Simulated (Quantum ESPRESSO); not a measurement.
# How biaxial strain moves the moments of CrTe

Aim: follow moments and order energies of CrTe with biaxial strain.

Program: Quantum ESPRESSO 7.5. Level of theory: LDA with U = 3.5 eV on Cr d (ortho-atomic projectors); plane waves with GBRV 1.5 LDA potentials, no spin-orbit coupling. Results are calculated unless marked as measured.

### Step 1. The structure

The structure is hexagonal, space group P6_3/mmc (No. 194). Conventional cell: a = 3.981 Å, b = 3.981 Å, c = 6.211 Å, α = 90.00°, β = 90.00°, γ = 120.00°. Cr has 6 Te at 2.77 Å and 2 Cr at 3.11 Å nearest. Te has 6 Cr at 2.77 Å nearest. Farther neighbours and most contacts between anions are not listed.

The cell comes from the Crystallography Open Database.

### Step 2. Biaxial 0.94, ferro ++

Lengths in the Cartesian xy plane scale by the factor; z is kept. Atoms keep their fractional places. Seeded atoms are those given a starting moment.

Contents of pw.in:

```
&CONTROL
  calculation = 'scf'
  prefix = 'pwscf'
  outdir = './tmp'
  pseudo_dir = './pseudo'
  disk_io = 'nowf'
  tprnfor = .true.
  tstress = .true.
/
&SYSTEM
  ibrav = 0
  nat = 4
  ntyp = 2
  ecutwfc = 40
  ecutrho = 280
  nbnd = 31
  occupations = 'smearing'
  smearing = 'fd'
  degauss = 0.00734986
  nspin = 2
  starting_magnetization(1) = 0.2143
  starting_magnetization(2) = 0
/
&ELECTRONS
  conv_thr = 8d-09
  electron_maxstep = 150
  mixing_beta = 0.3
/
ATOMIC_SPECIES
Cr     51.9961 cr_lda_v1.5.uspp.F.UPF
Te    127.6000 te_lda_v1.uspp.F.UPF
CELL_PARAMETERS angstrom
   3.7421400000    0.0000000000    0.0000000000
  -1.8710700000    3.2407883046    0.0000000000
   0.0000000000    0.0000000000    6.2110000000
ATOMIC_POSITIONS crystal
Cr      0.0000000000    0.0000000000    0.0000000000
Cr      0.0000000000    0.0000000000    0.5000000000
Te      0.3333333333    0.6666666667    0.2500000000
Te      0.6666666667    0.3333333333    0.7500000000
K_POINTS automatic
6 6 6 0 0 0
HUBBARD {ortho-atomic}
U Cr-3d 3.5000
```

Run with:

```console
> OMP_NUM_THREADS=1 mpirun -n 2 pw.x -nk 2 -in pw.in > pw.out
```

Log:

```text
Program PWSCF v.7.5 starts

     Message from routine setup:
     using ibrav=0 with symmetry is DISCOURAGED, use correct ibrav instead

     K-points division:     npool     =       2
     Subspace diagonalization in iterative solution of the eigenvalue problem:

     bravais-lattice index     =            0
     lattice parameter (alat)  =       7.0716  a.u.
     unit-cell volume          =     508.3102 (a.u.)^3
     number of atoms/cell      =            4
     number of atomic types    =            2
     number of electrons       =        40.00
     number of Kohn-Sham states=           31
     kinetic-energy cutoff     =      40.0000  Ry
     charge density cutoff     =     280.0000  Ry
     scf convergence threshold =      8.0E-09
     mixing beta               =       0.3000
     number of iterations used =            8  plain     mixing
     Exchange-correlation= SLA  PZ   NOGX NOGC
                           (   1   1   0   0   0   0   0)
     Hubbard projectors: ortho-atomic
     Hubbard parameters of DFT+U (Dudarev formulation) in eV:
     U(Cr-3d) =  3.5000

     Internal variables: lda_plus_u =T, lda_plus_u_kind = 0

     Internal variables: orbital_resolved =F, hub_pot_fix =F, apply_U = F

     celldm(1)=   7.071620  celldm(2)=   0.000000  celldm(3)=   0.000000
     celldm(4)=   0.000000  celldm(5)=   0.000000  celldm(6)=   0.000000

     crystal axes: (cart. coord. in units of alat)
               a(1) = (   1.000000   0.000000   0.000000 )
               a(2) = (  -0.500000   0.866025   0.000000 )
               a(3) = (   0.000000   0.000000   1.659745 )

     reciprocal axes: (cart. coord. in units 2 pi/alat)
               b(1) = (  1.000000  0.577350 -0.000000 )
               b(2) = (  0.000000  1.154701  0.000000 )
               b(3) = (  0.000000 -0.000000  0.602502 )

     PseudoPot. # 1 for Cr read from file:
     cr_lda_v1.5.uspp.F.UPF
     Pseudo is Ultrasoft + core correction, Zval = 14.0

     PseudoPot. # 2 for Te read from file:
     te_lda_v1.uspp.F.UPF
     Pseudo is Ultrasoft + core correction, Zval =  6.0

     atomic species   valence    mass     pseudopotential
     Cr               14.00    51.99610     Cr( 1.00)
     Te                6.00   127.60000     Te( 1.00)

     Starting magnetic structure
     atomic species   magnetization
     Cr              0.214
     Te              0.000

     24 Sym. Ops., with inversion, found (12 have fractional translation)

   Cartesian axes

     site n.     atom                  positions (alat units)
         1        Cr     tau(   1) = (   0.0000000   0.0000000   0.0000000  )
         2        Cr     tau(   2) = (   0.0000000   0.0000000   0.8298727  )
         3        Te     tau(   3) = (  -0.0000000   0.5773503   0.4149364  )
         4        Te     tau(   4) = (   0.5000000   0.2886751   1.2448091  )

     number of k points=    28  Fermi-Dirac smearing, width (Ry)=  0.0073
                       cart. coord. in units 2pi/alat
        k(    1) = (   0.0000000   0.0000000   0.0000000), wk =   0.0046296
        k(    2) = (   0.0000000   0.0000000   0.1004170), wk =   0.0092593
        k(    3) = (   0.0000000   0.0000000   0.2008340), wk =   0.0092593
        k(    4) = (   0.0000000   0.0000000  -0.3012510), wk =   0.0046296
        k(    5) = (   0.0000000   0.1924501   0.0000000), wk =   0.0277778
        [... 23 further k-points ...]

     Dense  grid:    40305 G-vectors     FFT dimensions: (  40,  40,  64)

     Smooth grid:    17429 G-vectors     FFT dimensions: (  30,  30,  48)

     Check: negative core charge=   -0.000002
     Generating pointlists ...
     new r_m :   0.2933 (alat units)  2.0740 (a.u.) for type    1
     new r_m :   0.2933 (alat units)  2.0740 (a.u.) for type    2

     Initial potential from superposition of free atoms

     starting charge      37.9996, renormalised to      40.0000

     negative rho (up, down):  1.483E-03 9.540E-04

     STARTING HUBBARD OCCUPATIONS:

     =================== HUBBARD OCCUPATIONS ===================
     ------------------------ ATOM    1 ------------------------
     Tr[ns(  1)] (up, down, total) =   3.40000  0.00000  3.40000
     Atomic magnetic moment for atom   1 =   3.40000
     [... lines left out ...]
     ------------------------ ATOM    2 ------------------------
     Tr[ns(  2)] (up, down, total) =   3.40000  0.00000  3.40000
     Atomic magnetic moment for atom   2 =   3.40000
     [... lines left out ...]
     Number of occupied Hubbard levels =    6.8000

     Atomic wfc used for Hubbard projectors are orthogonalized

     Starting wfcs are   28 randomized atomic wfcs +    3 random wfcs

     Self-consistent Calculation

     iteration #  1     ecut=    40.00 Ry     beta= 0.30
     Davidson diagonalization with overlap
     ethr =  1.00E-02,  avg # of iterations =  5.4

     =================== HUBBARD OCCUPATIONS ===================
     ------------------------ ATOM    1 ------------------------
     Tr[ns(  1)] (up, down, total) =   3.56547  0.46291  4.02838
     Atomic magnetic moment for atom   1 =   3.10256
     [... lines left out ...]
     ------------------------ ATOM    2 ------------------------
     Tr[ns(  2)] (up, down, total) =   3.56547  0.46291  4.02838
     Atomic magnetic moment for atom   2 =   3.10256
     [... lines left out ...]
     Number of occupied Hubbard levels =    8.0568

     negative rho (up, down):  9.397E-04 1.721E-03

     total energy              =    -403.21211948 Ry
     estimated scf accuracy    <       1.68091564 Ry

     total magnetization       =     6.36 Bohr mag/cell
     absolute magnetization    =     6.54 Bohr mag/cell

     iteration #  2     ecut=    40.00 Ry     beta= 0.30
     Davidson diagonalization with overlap
     ethr =  4.20E-03,  avg # of iterations =  2.4

     negative rho (up, down):  2.303E-04 2.080E-03

     total energy              =    -403.63641148 Ry
     estimated scf accuracy    <       0.33957252 Ry

     total magnetization       =     7.32 Bohr mag/cell
     absolute magnetization    =     7.75 Bohr mag/cell

     [... further iterations left out ...]

     iteration # 11     ecut=    40.00 Ry     beta= 0.30
     Davidson diagonalization with overlap
     ethr =  7.27E-11,  avg # of iterations =  2.7

     negative rho (up, down):  0.000E+00 7.967E-03

     total energy              =    -403.70509135 Ry
     estimated scf accuracy    <          8.2E-09 Ry

     total magnetization       =     7.86 Bohr mag/cell
     absolute magnetization    =     8.40 Bohr mag/cell

     iteration # 12     ecut=    40.00 Ry     beta= 0.30
     Davidson diagonalization with overlap
     ethr =  2.05E-11,  avg # of iterations =  2.0

     negative rho (up, down):  0.000E+00 7.967E-03

     Magnetic moment per site  (integrated on atomic sphere of radius R)
     atom   1 (R=0.293)  charge= 12.5833  magn=  3.6657
     atom   2 (R=0.293)  charge= 12.5833  magn=  3.6657
     atom   3 (R=0.293)  charge=  3.2330  magn= -0.1041
     atom   4 (R=0.293)  charge=  3.2330  magn= -0.1041

     End of self-consistent calculation

     =================== HUBBARD OCCUPATIONS ===================
     ------------------------ ATOM    1 ------------------------
     Tr[ns(  1)] (up, down, total) =   4.38569  0.35664  4.74233
     Atomic magnetic moment for atom   1 =   4.02905
     [... lines left out ...]
     ------------------------ ATOM    2 ------------------------
     Tr[ns(  2)] (up, down, total) =   4.38569  0.35664  4.74233
     Atomic magnetic moment for atom   2 =   4.02905
     [... lines left out ...]
     Number of occupied Hubbard levels =    9.4847

     [... lines left out ...]
     the Fermi energy is    12.9745 ev

!    total energy              =    -403.70509136 Ry
     estimated scf accuracy    <          5.7E-10 Ry
     smearing contrib. (-TS)   =      -0.00381599 Ry
     internal energy E=F+TS    =    -403.70127537 Ry

     The total energy is F=E-TS. E is the sum of the following terms:
     one-electron contribution =    -205.03190903 Ry
     hartree contribution      =     121.08530184 Ry
     xc contribution           =     -74.30770291 Ry
     ewald contribution        =    -245.65816106 Ry
     Hubbard energy            =       0.21119579 Ry

     total magnetization       =     7.86 Bohr mag/cell
     absolute magnetization    =     8.40 Bohr mag/cell

     convergence has been achieved in  12 iterations

     negative rho (up, down):  0.000E+00 7.967E-03

     Forces acting on atoms (cartesian axes, Ry/au):

     atom    1 type  1   force =    -0.00000000   -0.00000000   -0.00000000
     atom    2 type  1   force =     0.00000000   -0.00000000   -0.00000000
     atom    3 type  2   force =     0.00000000   -0.00000000    0.00000000
     atom    4 type  2   force =    -0.00000000   -0.00000000    0.00000000

     Total force =     0.000000     Total SCF correction =     0.000000

     Computing stress (Cartesian axis) and pressure

     negative rho (up, down):  0.000E+00 7.967E-03
          total   stress  (Ry/bohr**3)                   (kbar)     P=      213.06
   0.00154454  -0.00000000   0.00000000          227.21       -0.00        0.00
  -0.00000000   0.00154454   0.00000000           -0.00      227.21        0.00
   0.00000000   0.00000000   0.00125603            0.00        0.00      184.77

=------------------------------------------------------------------------------=
   JOB DONE.
=------------------------------------------------------------------------------=
```

It took 58 s on 2 MPI ranks of Intel Xeon Platinum 8259CL at 2.50GHz (Skylake/Cascade Lake), shared host; peak memory 0.41 GiB; 1.9 min of CPU time.

Spin moment in the atom's sphere by atom:

| atom | spin moment in the atom's sphere (μB) |
| --- | --- |
| Cr1 | 3.67 |
| Cr2 | 3.67 |
| Te3 | -0.10 |
| Te4 | -0.10 |

Numbers from this step:

* smearing term TS: 0.05192 eV
* pressure: 21.31 GPa
* magnetization: 7.863 μB
* absolute magnetization: 8.401 μB
* final state: ferromagnetic

### Step 3. Biaxial 0.94, antiferro +-

Edit pw.in of step 2 so:

```diff
@@ -12,6 +12,6 @@
   nat = 4
-  ntyp = 2
+  ntyp = 3
   ecutwfc = 40
   ecutrho = 280
-  nbnd = 31
+  nbnd = 28
   occupations = 'smearing'
@@ -21,3 +21,4 @@
   starting_magnetization(1) = 0.2143
-  starting_magnetization(2) = 0
+  starting_magnetization(2) = -0.2143
+  starting_magnetization(3) = 0
 /
@@ -29,3 +30,4 @@
 ATOMIC_SPECIES
-Cr     51.9961 cr_lda_v1.5.uspp.F.UPF
+Cr1    51.9961 cr_lda_v1.5.uspp.F.UPF
+Cr2    51.9961 cr_lda_v1.5.uspp.F.UPF
 Te    127.6000 te_lda_v1.uspp.F.UPF
@@ -36,4 +38,4 @@
 ATOMIC_POSITIONS crystal
-Cr      0.0000000000    0.0000000000    0.0000000000
-Cr      0.0000000000    0.0000000000    0.5000000000
+Cr1     0.0000000000    0.0000000000    0.0000000000
+Cr2     0.0000000000    0.0000000000    0.5000000000
 Te      0.3333333333    0.6666666667    0.2500000000
@@ -43,2 +45,3 @@
 HUBBARD {ortho-atomic}
-U Cr-3d 3.5000
+U Cr1-3d 3.5000
+U Cr2-3d 3.5000
```

Log:

```text
     [... lines left out ...]
Program PWSCF v.7.5 starts
     [... lines left out ...]
     number of atoms/cell      =            4
     [... lines left out ...]
     number of electrons       =        40.00
     number of Kohn-Sham states=           28
     kinetic-energy cutoff     =      40.0000  Ry
     charge density cutoff     =     280.0000  Ry
     scf convergence threshold =      8.0E-09
     [... lines left out ...]
     12 Sym. Ops., with inversion, found
     [... lines left out ...]
     number of k points=    34  Fermi-Dirac smearing, width (Ry)=  0.0073
     [... lines left out ...]
     iteration # 13     ecut=    40.00 Ry     beta= 0.30
     [... lines left out ...]
     Magnetic moment per site  (integrated on atomic sphere of radius R)
     atom   1 (R=0.293)  charge= 12.5709  magn=  3.5229
     atom   2 (R=0.293)  charge= 12.5710  magn= -3.5229
     atom   3 (R=0.293)  charge=  3.2150  magn= -0.0000
     atom   4 (R=0.293)  charge=  3.2150  magn= -0.0000
     [... lines left out ...]
     Tr[ns(  1)] (up, down, total) =   4.30806  0.44823  4.75629
     [... lines left out ...]
     Tr[ns(  2)] (up, down, total) =   0.44825  4.30807  4.75632
     [... lines left out ...]
     the Fermi energy is    12.6050 ev
!    total energy              =    -403.68726706 Ry
     estimated scf accuracy    <          4.4E-09 Ry
     smearing contrib. (-TS)   =      -0.00641191 Ry
     [... lines left out ...]
     total magnetization       =     0.00 Bohr mag/cell
     absolute magnetization    =     7.90 Bohr mag/cell
     convergence has been achieved in  13 iterations
     [... lines left out ...]
     Total force =     0.000006     Total SCF correction =     0.000048
     [... lines left out ...]
          total   stress  (Ry/bohr**3)                   (kbar)     P=      174.03
     [... lines left out ...]
```

Wall time 71 s (2 MPI ranks); peak memory 0.42 GiB.

Spin moment in the atom's sphere by atom:

| atom | spin moment in the atom's sphere (μB) |
| --- | --- |
| Cr1 | 3.52 |
| Cr2 | -3.52 |
| Te3 | 0.00 |
| Te4 | 0.00 |

Numbers from this step:

```yaml
smearing_term_ts: 0.08724 eV
pressure: 17.40 GPa
magnetization: 0 μB
absolute_magnetization: 7.895 μB
final_state: antiferromagnetic
```

(Continued in part 2 of 2.)

[Logs and program files are shortened in this print: banners, set-up blocks, solver, clock and traceback lines can be left out without a mark of their own.]

[Logs are printed without paths, hosts, clocks, repeated set-up lines and the standing remarks that a program may print on its own settings, such as how far it seeks lower states.]

[Hosts, paths, dates, database ids (printed as entryN), source tags and the programs' standing remarks are cut or masked in the printed files.]

[Where a cell is said to come from a database of computed structures, the database is the Materials Project.]
